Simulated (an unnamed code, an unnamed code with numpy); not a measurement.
## MgO (Periclase): Seebeck coefficient, 600 K against p-type doping, fitted and tested on a withheld row

The database entry behind the starting cell differs from later determinations by our own check (about 0.1 % long), so it need not match the best structure at ambient conditions.

System: MgO (Periclase), 1 Mg and 1 O in the cell, space group Fm-3m. Cell as run: a = 2.982, b = 2.982, c = 2.982 Å, angles 60.0, 60.0, 60.0°, 2 atoms. From the study “Band extrema and thermoelectric coefficients of MgO (Periclase)”.

Method: DFT PBEsol, scalar-relativistic, plane waves, PAW (unnamed code). Settings shared by all rows: cutoff 420 eV, Gaussian occupations. Semilocal functionals usually give gaps that are too small, and light masses that are too light along with them. Without spin–orbit coupling the valence top is threefold; the coupling would split off one band and change the heavy-hole masses.

Boltzmann transport in rigid bands with a constant relaxation time, without phonon drag. Mean of the diagonal.

Computed values, one withheld:

```tsv
p-type doping (cm⁻³)	Seebeck coefficient, 600 K (μV/K)
1.000e17	998.3
1.000e18	799.9
3.000e18	705.2
1.000e19	601.5
3.000e19	507.0
1.000e20	?
3.000e20	311.0
1.000e21	213.4
```

**Question.** What Seebeck coefficient, 600 K should the row at p-type doping = 1.000e20 cm⁻³ hold? Fit a suitable law to the other rows.

**Law.** For a non-degenerate semiconductor the Seebeck coefficient moves by (k/e) ln 10 = 198 μV/K for each decade of carriers, a straight line in log10 n. Only rows with |S| over 200 μV/K (a picked bound, near the onset of degeneracy) and past any maximum of |S| are used. In symbols, S = c0 + c1 log10 n, with Seebeck coefficient, 600 K in μV/K.

**Fit.** Least squares on 7 rows: the means are 19.0616 for log10 n and 590.9 for the value; the sums about the means are Sxx = 11.656 and Sxy = -2292.01. So c1 = Sxy/Sxx = -196.637 and c0 = 590.9 − c1 × 19.0616 = 4339.11.

```tsv
p-type doping (cm⁻³)	log10 n	computed	fit	computed − fit
1.000e17	17	998.3	996.28	2.02
1.000e18	18	799.9	799.64	0.26
3.000e18	18.477	705.2	705.85	-0.65
1.000e19	19	601.5	603.01	-1.51
3.000e19	19.477	507.0	509.21	-2.21
3.000e20	20.477	311.0	312.57	-1.57
1.000e21	21	213.4	209.73	3.67
```

The slope is -197 μV/K a decade, 99 % of the non-degenerate 198.

**Prediction.** At p-type doping = 1.000e20 cm⁻³, log10 n = 20, so the law predicts 406.37 μV/K. The computed value is 403.9 μV/K, 2.47 below the prediction (0.6 % of it). The row lies between fitted rows, so this is an interpolation. The miss is about equal to the rms residual of the fit, 1.99.

Wall times in the study that this comes from, which may hold more runs than are used here (unnamed code, PBEsol, MgO, 2 atoms, cutoff 420 eV), all on 8 threads of Intel Xeon at 2.70GHz, shared host:

| run | k-mesh | dense mesh | wall time |
| --- | --- | --- | --- |
| SCF | 8×8×8 | – | 0.45 s |
| SCF | 10×10×10 | – | 0.49 s |
| SCF, dense-mesh levels and bands, from a saved state | 10×10×10 | 20×20×20 | 0.89 s |
| SCF and states at listed k-points, from a saved state | 10×10×10 | – | 0.7 s |

Each time is that of one step. Some steps read the files of earlier runs, which need not all be listed here.

[Launcher and loader lines and one remark on files are left out of these logs.]

[Logs are printed without paths, hosts, clocks, repeated set-up lines and the standing remarks that a program may print on its own settings, such as how far it seeks lower states.]

[Hosts, paths, dates, database ids (printed as entryN), source tags and the programs' standing remarks are cut or masked in the printed files.]
